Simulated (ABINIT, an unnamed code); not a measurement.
# RbH (Fm-3m): one GW calculation in two programs, part 2 of 2

At matched settings, how closely do two programs agree for RbH (Fm-3m)?

ABINIT 10.8.3.22 (patched build) and the unnamed code; LDA and many-body steps on it, plane waves. Known limits of the many-body steps: not at the basis limit; no spin-orbit coupling.

So far. Step 3 (Screening, 4×4×4 mesh, 55 bands, screening to 114.3 eV): Local fields lower ε∞ by 13 %. Step 4 (ABINIT, norm-conserving, Godby-Needs plasmon pole): The gap on the mesh goes from 2.54 eV to 5.02 eV, a correction of +2.48 eV.

The database entry behind the starting cell differs from later determinations by our own check (0.1 to 0.3 % short, probably kX units), so it need not match the best structure at ambient conditions.

### 6. ABINIT, norm-conserving, contour deformation

This step: G0W0 on LDA, plane waves, norm-conserving pseudopotentials.

run.abi reads:

```
acell 3*1.0 Angstrom
rprim 
  -0.000000000000 3.018500000000 3.018500000000
  3.018500000000 -0.000000000000 3.018500000000
  3.018500000000 3.018500000000 0.000000000000
ntypat 2
znucl 37 1
natom 2
typat 1 2
xred 
  0.000000000000 0.000000000000 0.000000000000
  0.500000000000 0.500000000000 0.500000000000
pp_dirpath "pseudos"
pseudos "Rb.upf, H.upf"
ecut 31
ngkpt 4 4 4
nshiftk 1
shiftk 0 0 0
kptopt 1
chksymbreak 0
istwfk *1
occopt 1
irdwfk 1
optdriver 4
nband 55
gwcalctyp 2
ecutsigx 31
symsigma 1
nkptgw 2
kptgw 
  0.5000000000 0.0000000000 0.0000000000
  0.0000000000 0.0000000000 0.0000000000
bdgw 
  3 8
  2 9
ecuteps 4.2
irdscr 1
indata_prefix "in"
outdata_prefix "out"
tmpdata_prefix "tmp"
```

The run is started by

```bash
abinit run.abi > log
```

Numbers of over 12 decimals in the logs are rounded to 6 here.

Log:

```text
.Version 10.8.3.22 of ABINIT. v10.8.2 released Aug 2026.

 Symmetries : space group Fm -3 m (#225); Bravais cF (face-center cubic)
[... echo of the input left out ...]
== DATASET  1 ==================================================================
-   mpi_nproc: 1, omp_nthreads: -1 (-1 if OMP is not activated)

--- !DatasetInfo
iteration_state: {dtset: 1, }
dimensions: {natom: 2, nkpt: 8, mband: 55, nsppol: 1, nspinor: 1, nspden: 1, mpw: 3119, }
cutoff_energies: {ecut:  31.0, pawecutdg:  -1.0, }
electrons: {nelect:   1.00000000E+01, charge:   0.00000000E+00, occopt:   1.00000000E+00, tsmear:   1.00000000E-02, }

 SIGMA: Calculation of the GW corrections

 Based on a program developped by R.W. Godby, V. Olevano, G. Onida, and L. Reining.
 Incorporated in ABINIT by V. Olevano, G.-M. Rignanese, and M. Torrent.
.Using double precision arithmetic ; gwpc =  8

[... cell and pseudopotentials left out ...]
--------------------------------------------------------------------------------

 ==== K-mesh for the wavefunctions ====
 Number of points in the irreducible wedge :     8
[... list of points left out ...]
 Together with 48 symmetry operations and time-reversal symmetry
 yields    64 points in the full Brillouin Zone.

 ==== Q-mesh for screening function ====
 Number of points in the irreducible wedge :     8
[... list of points left out ...]
 Together with 48 symmetry operations and time-reversal symmetry
 yields    64 points in the full Brillouin Zone.

 vcoul_init : cutoff-mode = AUXILIARY_FUNCTION
 q-points for optical limit:   1
     1)      0.000010    0.000020    0.000030
 setmesh: FFT mesh size selected  =    45x   45x   45
          total number of points  =        91125

 Number of electrons calculated from density =   10.0000; Expected =   10.0000
[...]
number of omega for Sigma on real axis              0
 max omega for Sigma on real axis  [eV]           0.00
 zcut for avoiding poles [eV]                     0.10

 EPSILON^-1 parameters (SCR file):
 dimension of the eps^-1 matrix on file            169
 dimension of the eps^-1 matrix used               169
 number of plane-waves for wavefunctions          3119
 number of bands                                    55
 number of q-points in IBZ                           8
 number of frequencies                              24
 number of real frequencies                         16
 number of imag frequencies                          8

 matrix elements of self-energy operator (all in [eV])

 Perturbative Calculation

--- !SelfEnergy_ee
iteration_state: {dtset: 1, }
kpoint     : [   0.500,    0.000,    0.000, ]
spin       : 1
KS_gap     :    2.536
QP_gap     :    4.772
Delta_QP_KS:    2.236
data: !SigmaeeData |
     Band     E0 <VxcDFT>   SigX SigC(E0)      Z dSigC/dE  Sig(E)    E-E0       E
        3 -10.629 -15.147 -20.890   2.962   0.741  -0.349 -17.209  -2.061 -12.691
        3   0.000   0.000   0.000   0.019   0.000   0.000   0.014   0.014   0.014
        4 -10.629 -15.147 -20.890   2.962   0.741  -0.349 -17.209  -2.061 -12.691
[...]
--- !SelfEnergy_ee
iteration_state: {dtset: 1, }
kpoint     : [   0.000,    0.000,    0.000, ]
spin       : 1
KS_gap     :    8.543
QP_gap     :   10.357
Delta_QP_KS:    1.814
data: !SigmaeeData |
     Band     E0 <VxcDFT>   SigX SigC(E0)      Z dSigC/dE  Sig(E)    E-E0       E
[...]
9   6.044  -8.470  -3.307  -3.327   0.764  -0.310  -7.068   1.402   7.446
        9   0.000   0.000   0.000  -0.009   0.000   0.000  -0.007  -0.007  -0.007

== END DATASET(S) ==============================================================
================================================================================

 -outvars: echo values of variables after computation  --------
           etotal      0.0000000000E+00
            nband          55
             nkpt           8
          spgroup         225
 [... the other variables as echoed above ...]

 Calculation completed.
```

Numbers from this step:

```yaml
g0w0_gap_on_the_points_computed: 4.772 eV
starting_gap_on_the_mesh: 2.536 eV
k_of_the_valence_top: 0.5, 0, 0
k_of_the_conduction_bottom: 0.5, 0, 0
z_at_the_valence_top: 0.722
z_at_the_conduction_bottom: 0.804
least_direct_g0w0_gap_on_the_computed_points: 4.772 eV
```

Against G0W0 in ABINIT (4×4×4 mesh, 55 bands, screening to 114.3 eV, Godby-Needs plasmon pole), the gap moves by −0.246 eV.

### 7. The unnamed code, norm-conserving, Godby-Needs plasmon pole

This step: unnamed code; G0W0 on LDA, plane waves, norm-conserving pseudopotentials.

G0W0 replaces the xc potential by the self-energy, built once from these orbitals. Only a window of levels is corrected, while the sums run over the empty bands that the input names.

input.yaml reads:

```yaml
crystal:
  lattice:
    - [0.0, 3.0185, 3.0185]
    - [3.0185, 0.0, 3.0185]
    - [3.0185, 3.0185, 0.0]
  atoms:
    - { symbol: Rb, position: [0.0, 0.0, 0.0] }
    - { symbol: H, position: [0.5, 0.5, 0.5] }
kpoints:
  mp_grid: { grid: [4, 4, 4] }
hamiltonian:
  xc: lda
  pseudopotentials: { kind: nc, accuracy: standard }
scf:
  occupations: { method: fixed }
gw:
  n_empty_bands: 50
  ecut_chi: 114.29
  qp_bands: [v2, c2]
  qp_kpoints: [[0.5, 0.0, 0.0], [0.0, 0.0, 0.0]]
  screening: { model: godby_needs }
  pair_densities: pseudo
  plasmon_pole_fit_frequency: 15.8327
basis:
  ecutwfc: 843.55
```

The run is started by

```bash
dft run input.yaml --threads 1 --pin off --max-ram 2764MiB --backend cpu --events-out ev --progress --plain --runs-dir out
```

Log:

```text
Warning: basis.ecutwfc = 843.55 eV is below the records' recommended 1006.821291 eV, and the density's cutoff is lower with it unless basis.ecutrho_ratio is high enough to keep the records' density cutoff: compare with a run at a higher cutoff
Engine: dft, x86_64-unknown-linux-gnu
Pseudopotentials: kind: nc
Pseudopotential: Rb, nc, valence charge 9, recommended cutoff 571.439111 eV (normal), Rb.nc.paw (PseudoDojo's, or run here from an input of PseudoDojo's; its table is named by hamiltonian.pseudopotentials.accuracy)
Pseudopotential: H, nc, valence charge 1, recommended cutoff 1006.821291 eV (normal), H.nc.paw (PseudoDojo's, or run here from an input of PseudoDojo's; its table is named by hamiltonian.pseudopotentials.accuracy)
Functional definition: SPW92
  exchange = slater_x
  correlation = pw_c
Crystal: 2 atoms, lattice volume = 55.005 Å³
Basis set: ecut = 843.55 eV, 3119 PW (Γ)
Bands: 9, of which v1, the nominal top of the filled ones, is band 5 counted from 1 (4 counted from 0)
Symmetry: 48 space group operations
Space group: Fm-3m (ITA 225), of the structure as read, at distance tolerance 3.8e-5 Å
k-points: 8 of 64
Non-local potential: Rb, projectors of the file, l = 0: 2, l = 1: 2, l = 2: 2
Non-local potential: H, projectors of the file, l = 0: 2, l = 1: 1
Initial density: superposition of atomic densities (chi_scale 0.1, normalization cell, long waves kept (reshape's long-wave potential 0.00 eV rms))
Initial wavefunctions: pseudopotential atomic-orbital guess
Functional: x = slater, c = lda
SCF iter   1: F=—  HF=-754.090643 eV  |F-HF|=—  |Δ(HF+E_count)|=         —  Δρ=3.74e-2  dr2=1.26e0  ethr=3.10e-3  ⟨swp⟩=5.4  Hψ=485  notcnv=0  defer=6
preconditioner: auto → none  [insulator: Δε(μ)=3.761 eV  Ē_g=13.581 eV  n_scr=8 (ndim 8)  ℏωp=14.2 eV  f_vac=0.000  ε∞_Penn≈2.1]
SCF iter   2: F=—  HF=-753.640155 eV  |F-HF|=—  |Δ(HF+E_count)|=   4.50e-1  Δρ=5.80e-3  dr2=3.37e-2  ethr=3.10e-3  ⟨swp⟩=2.8  Hψ=181  notcnv=0  defer=11
SCF iter   3: F=—  HF=-753.639061 eV  |F-HF|=—  |Δ(HF+E_count)|=   1.09e-3  Δρ=2.74e-3  dr2=3.28e-3  ethr=3.37e-4  ⟨swp⟩=1.8  Hψ=134  notcnv=0  defer=12
SCF iter   4: F=—  HF=-753.640445 eV  |F-HF|=—  |Δ(HF+E_count)|=   1.38e-3  Δρ=3.26e-4  dr2=6.08e-5  ethr=3.28e-5  ⟨swp⟩=2.1  Hψ=93  notcnv=0  defer=12
SCF iter   5: F=—  HF=-753.640465 eV  |F-HF|=—  |Δ(HF+E_count)|=   2.00e-5  Δρ=2.89e-5  dr2=1.81e-7  ethr=6.08e-7  ⟨swp⟩=2.8  Hψ=112  notcnv=0  defer=10
SCF iter   6: F=-753.640465 eV  HF=-753.640465 eV  |F-HF|=1.95e-10  |Δ(HF+E_count)|=   2.69e-7  Δρ=5.03e-6  dr2=7.28e-9  ethr=1.00e-9  ⟨swp⟩=7.5  Hψ=418  notcnv=0
SCF 1 converged in 6 iterations: F = -753.640465 eV  dr2 = 7.28e-9
NSCF: frozen V_eff on 8 k-points
G₀W₀ screening: q 1/8
[... further progress lines ...]
NSCF: frozen V_eff on 1 k-points
SCF converged after 6 iterations
Free energy (F): -753.640465 eV
Harris-Foulkes:  -753.640465 eV  (|F-HF|=1.95e-10)
Internal energy: -753.640465 eV  (E = F + TS)
E sigma→0 (E₀):  -753.640465 eV
Fermi energy:    2.002218 eV
--- Per-component energies (eV) ---
  E_band       = -94.733076
  E_kinetic    = 211.220012
  E_local      = -399.666339  (includes V_loc(G=0)·N_el)
  E_nonlocal   = -34.720259
  E_hartree    = 141.127994
  E_xc         = -199.834136
  E_vxc        = -153.822270  (∫ρ·V_xc dr)
  E_ewald      = -471.767737
  E_smearing   = -0.000000  (= −TS)
  E_closure    = -0.000000  (closes the sum)
  Σ components = -753.640465   (vs F -753.640465, Δ=0.00e0)
--- Band table (eV; the first three rows and the last of 8) ---
  k-point 0: bands = ["-24.1360", "-8.0215", "-8.0215", "-8.0215", "0.0001", "8.5436", "8.5937", "8.5937", "8.5937"]
  k-point 1: bands = ["-24.1165", "-8.2942", "-8.0508", "-8.0508", "0.8401", "6.3170", "8.5607", "8.5607", "8.6983"]
  k-point 2: bands = ["-24.0968", "-8.5415", "-8.0796", "-8.0796", "2.0022", "4.5358", "8.0226", "8.0226", "9.6857"]
  k-point 7: bands = ["-24.0842", "-8.3329", "-8.3329", "-8.2106", "1.5927", "6.5978", "6.5978", "7.8898", "11.7536"]
--- G₀W₀: ω_p = 15.8327 eV, 64 q-points, 50 empty bands' worth ---
  eigenvalues of the whole cell's RPA ε∞ on this k-mesh (on a slab, of 1 + 4πα/V) = 2.9022, 2.9022, 2.9022; static W/v taken at q = 0 is 0.344560
  GN-PPA: 342232/1513843 pairs with Re ω̃² < 0 across q-mesh
  bands read: the sum over 55 bands ends inside a degenerate multiplet in 1 slot, whose members it reads at an even weight; the widest, k=7: bands 55 to 56 (counted from 1) at 1/2 each
    ik  band        ε_KS         Σx   Σc(E_QP)       V_xc       Z   E_QP_lin       E_QP  E_QP is
     0     4     -8.0215   -21.0674     3.7756   -15.2204  0.7874   -10.1900   -10.0929  root
     0     5      0.0001   -12.1240     2.2991    -8.3462  0.7744    -1.5060    -1.4786  root
     0     6      8.5436    -4.5447    -3.5985    -9.0572  0.7868     9.4665     9.4576  root
     0     7      8.5937    -3.3071    -3.6322    -8.4707  0.8215    10.1534    10.1251  root
     2     4     -8.0796   -20.9985     3.7801   -15.1474  0.7786   -10.2272   -10.1506  root
     2     5      2.0022   -13.5503     2.0405   -10.0491  0.7797     0.5212     0.5415  root
     2     6      4.5358    -2.8000    -3.0799    -6.8661  0.8347     5.5308     5.5220  root
     2     7      8.0226    -3.5189    -3.4390    -8.4106  0.8257     9.4981     9.4752  root
```

It took 6.8 s on 1 thread; peak memory 0.39 GiB.

Reading the cycles: dr2 is the Hartree energy of the density residual (eV), the measure of convergence; HF is the Harris–Foulkes estimate of the energy, which meets the free energy F at convergence.

Numbers from this step:

| Property | Result |
| --- | --- |
| G0W0 gap on the points computed | 4.980 eV |
| starting gap on the mesh | 2.534 eV |
| Z at the valence top | 0.7797 |
| Z at the conduction bottom | 0.8347 |
| k of the valence top | 0, 0, -0.5 |
| k of the conduction bottom | 0, 0, -0.5 |
| gap by the linearised equation | 5.010 eV |

Against G0W0 in ABINIT (4×4×4 mesh, 55 bands, screening to 114.3 eV, Godby-Needs plasmon pole), the gap moves by −0.038 eV.

### 8. The unnamed code, PAW, contour deformation

This step: G0W0 on LDA, plane waves, PAW.

input.yaml, the sections that differ from step 7:

```yaml
hamiltonian:
  xc: lda
gw:
  n_empty_bands: 50
  ecut_chi: 114.29
  qp_bands: [v2, c2]
  qp_kpoints: [[0.5, 0.0, 0.0], [0.0, 0.0, 0.0]]
  screening: { model: contour_deformation }
# crystal, kpoints, scf: as in step 7
# basis: removed
```

Log:

```text
[...]
Crystal: 2 atoms, lattice volume = 55.005 Å³
Basis set: ecut = 420 eV, 1067 PW (Γ)
Bands: 9, of which v1, the nominal top of the filled ones, is band 5 counted from 1 (4 counted from 0)
Symmetry: 48 space group operations
[...]
k-points: 8 of 64
[...]
SCF iter   1: F=—  HF=-3186.764673 eV  |F-HF|=—  |Δ(HF+E_count)|=         —  Δρ=8.85e-3  dr2=4.42e-2  ethr=1.77e-3  ⟨swp⟩=5.2  Hψ=476  notcnv=0  defer=12
[...]
SCF iter   6: F=-3186.750267 eV  HF=-3186.750267 eV  |F-HF|=2.36e-11  |Δ(HF+E_count)|=   1.91e-9  Δρ=4.76e-7  dr2=6.35e-11  ethr=5.04e-11  ⟨swp⟩=4.4  Hψ=344  notcnv=0
SCF 1 converged in 6 iterations: F = -3186.750267 eV  dr2 = 6.35e-11
[...]
NSCF: frozen V_eff on 8 k-points
G₀W₀ screening: q 1/8
[... further progress lines ...]
[...]
SCF converged after 6 iterations
Free energy (F): -3186.750267 eV
[...]
Internal energy: -3186.750267 eV  (E = F + TS)
E sigma→0 (E₀):  -3186.750267 eV
Fermi energy:    1.943067 eV
[...]
--- Band table (eV; the first three rows and the last of 8) ---
[...]
--- G₀W₀: contour deformation, 6 samples at zero and on the imaginary axis and 3 off it, 64 q-points, 50 empty bands' worth ---
[...]
`?` marks the rows in doubt; gw_qp.tsv's column doubts and the gw_qp event give each row's grounds
[...]
0     4     -8.0767   -24.9960     3.7136   -19.5184  0.7602    -9.9852    -9.8405  root ?
     0     5     -0.0590   -12.5269     2.6337    -8.7868  0.6946    -1.2430    -1.1656  root
     0     6      8.4861    -4.9586    -3.7922    -9.5124  0.7066     9.2843     9.2476  root
     0     7      8.5329    -4.0164    -3.9313    -9.2743  0.7575     9.9317     9.8594  root
     2     4     -8.1348   -24.8895     3.7248   -19.4041  0.7573   -10.0376    -9.8954  root ?
     2     5      1.9431   -14.0434     2.2268   -10.5980  0.7354     0.6723     0.7245  root
     2     6      4.4762    -3.3632    -3.1302    -7.4865  0.8104     5.4941     5.4693  root
     2     7      7.9620    -4.1018    -3.6244    -9.0702  0.7816     9.3654     9.3060  root
```

The job ended after 3.9 s (1 thread; peak memory 0.33 GiB).

This step gave:

```yaml
g0w0_gap_on_the_points_computed: 4.745 eV
starting_gap_on_the_mesh: 2.533 eV
z_at_the_valence_top: 0.7354
z_at_the_conduction_bottom: 0.8104
k_of_the_valence_top: 0, 0, -0.5
k_of_the_conduction_bottom: 0, 0, -0.5
gap_by_the_linearised_equation: 4.822 eV
```

Against G0W0 in ABINIT (4×4×4 mesh, 55 bands, screening to 114.3 eV, contour deformation), the gap moves by −0.027 eV.

### 9. The unnamed code, norm-conserving, contour deformation

This step: G0W0 on LDA, plane waves, norm-conserving pseudopotentials.

input.yaml, as its differences from that of step 8:

```diff
@@ -12,2 +12,3 @@
   xc: lda
+  pseudopotentials: { kind: nc, accuracy: standard }
 scf:
@@ -20 +21,4 @@
   screening: { model: contour_deformation }
+  pair_densities: pseudo
+basis:
+  ecutwfc: 843.55
```

Log:

```text
[...]
Crystal: 2 atoms, lattice volume = 55.005 Å³
Basis set: ecut = 843.55 eV, 3119 PW (Γ)
Bands: 9, of which v1, the nominal top of the filled ones, is band 5 counted from 1 (4 counted from 0)
Symmetry: 48 space group operations
[...]
k-points: 8 of 64
[...]
0     6      8.5436    -4.5447    -3.7836    -9.0572  0.7069     9.3065     9.2726  root
     0     7      8.5937    -3.3071    -3.8580    -8.4707  0.7580     9.9690     9.8993  root
     2     4     -8.0796   -20.9985     3.8582   -15.1474  0.7569   -10.2805   -10.0725  root ?
     2     5      2.0022   -13.5503     2.2391   -10.0491  0.7354     0.6834     0.7402  root
     2     6      4.5358    -2.8000    -3.1106    -6.8661  0.8106     5.5141     5.4913  root
     2     7      8.0226    -3.5189    -3.5659    -8.4106  0.7821     9.4059     9.3484  root
[key lines of the parts left out:]
SCF converged after 6 iterations
Free energy (F): -753.640465 eV
Fermi energy:    2.002218 eV
```

Wall time 7.6 s (1 thread); peak memory 0.32 GiB.

This step gave:

```
G0W0 gap on the points computed : 4.751 eV
starting gap on the mesh        : 2.534 eV
k of the valence top            : 0, 0, -0.5
k of the conduction bottom      : 0, 0, -0.5
gap by the linearised equation  : 4.831 eV
```

Against G0W0 in ABINIT (4×4×4 mesh, 55 bands, screening to 114.3 eV, contour deformation), the gap moves by −0.021 eV.

### 10. The runs together

Times are wall times on the hardware named with each run, good to a factor of about two. A run's time includes the screening step that it read.

```tsv
run	mesh	bands	screening cutoff (eV)	DFT gap (eV)	gap on the mesh (eV)	direct (eV)	ε∞ used	time
ABINIT, norm-conserving, Godby-Needs plasmon pole	4×4×4	55	114.3	2.536	5.018	5.018	2.90	-
ABINIT, norm-conserving, contour deformation	4×4×4	55	114.3	2.536	4.772	4.772	2.91	-
unnamed code, norm-conserving, Godby-Needs plasmon pole	4×4×4	55	114.29	2.534	4.980	-	2.90	6.8 s
unnamed code, PAW, contour deformation	4×4×4	55	114.29	2.533	4.745	-	2.90	3.9 s
unnamed code, norm-conserving, contour deformation	4×4×4	55	114.29	2.534	4.751	-	2.90	7.6 s
```

### 11. Outcome

```
ABINIT, norm-conserving, Godby-Needs plasmon pole : 5.018 eV
ABINIT, norm-conserving, contour deformation      : 4.772 eV
unnamed code, norm-conserving, Godby-Needs plasmon pole : 4.980 eV
unnamed code, PAW, contour deformation                  : 4.745 eV
unnamed code, norm-conserving, contour deformation      : 4.751 eV
known limits                                      : not at the basis limit; no spin-orbit coupling
```

What this shows: unnamed code, norm-conserving, Godby-Needs plasmon pole lies −0.038 eV from ABINIT, norm-conserving, Godby-Needs plasmon pole; the starts differ by −0.002 eV and the shifts by −0.036 eV. The unnamed code solves the quasiparticle equation for its root while ABINIT linearises it; linearised, the unnamed code gives 5.010 eV, −0.008 eV from ABINIT. The unnamed code, PAW, contour deformation lies −0.027 eV from ABINIT, norm-conserving, contour deformation; the starts differ by −0.002 eV and the shifts by −0.025 eV. The unnamed code solves the quasiparticle equation for its root while ABINIT linearises it; linearised, the unnamed code gives 4.822 eV, +0.050 eV from ABINIT. The unnamed code, norm-conserving, contour deformation lies −0.021 eV from ABINIT, norm-conserving, contour deformation; the starts differ by −0.002 eV and the shifts by −0.019 eV. The unnamed code solves the quasiparticle equation for its root while ABINIT linearises it; linearised, the unnamed code gives 4.831 eV, +0.059 eV from ABINIT. Rows with PAW differ in potentials and in the treatment of core-valence exchange; only pairs with norm-conserving files and the same frequency model test the programs themselves. The unnamed code builds its density on the GW mesh itself and its time holds the whole chain; ABINIT read a density from a denser mesh. Bands and cutoff are finite, so the gap is not at the basis limit. The miss can reach some tenths of an eV and take either sign; the mesh is an error of its own. In the G0W0 runs levels were corrected at 2 k points alone, so a gap called «on the mesh» is the least over those, and an edge elsewhere would be missed. The many-body steps are scalar-relativistic: spin-orbit coupling is not in them.

[Paths, hosts, dates, memory and timing lines, banners, echoed tables and standing remarks are left out of the program output.]

[Logs are printed without paths, hosts, clocks, repeated set-up lines and the standing remarks that a program may print on its own settings, such as how far it seeks lower states.]

[Runs of the session that timed out or met a known fault of the program may be left out.]

[Hosts, paths, dates, database ids (printed as entryN), source tags and the programs' standing remarks are cut or masked in the printed files.]

[G0W0 gaps are taken among the corrected bands and points alone; a level outside them can change the order at an edge.]

[Where the unnamed code stands beside ABINIT at settings called matched, ABINIT's density can come from a denser mesh and the files from another edition; pairs whose starting gaps differed by over 0.03 eV were left out, so agreement reads better than it is.]
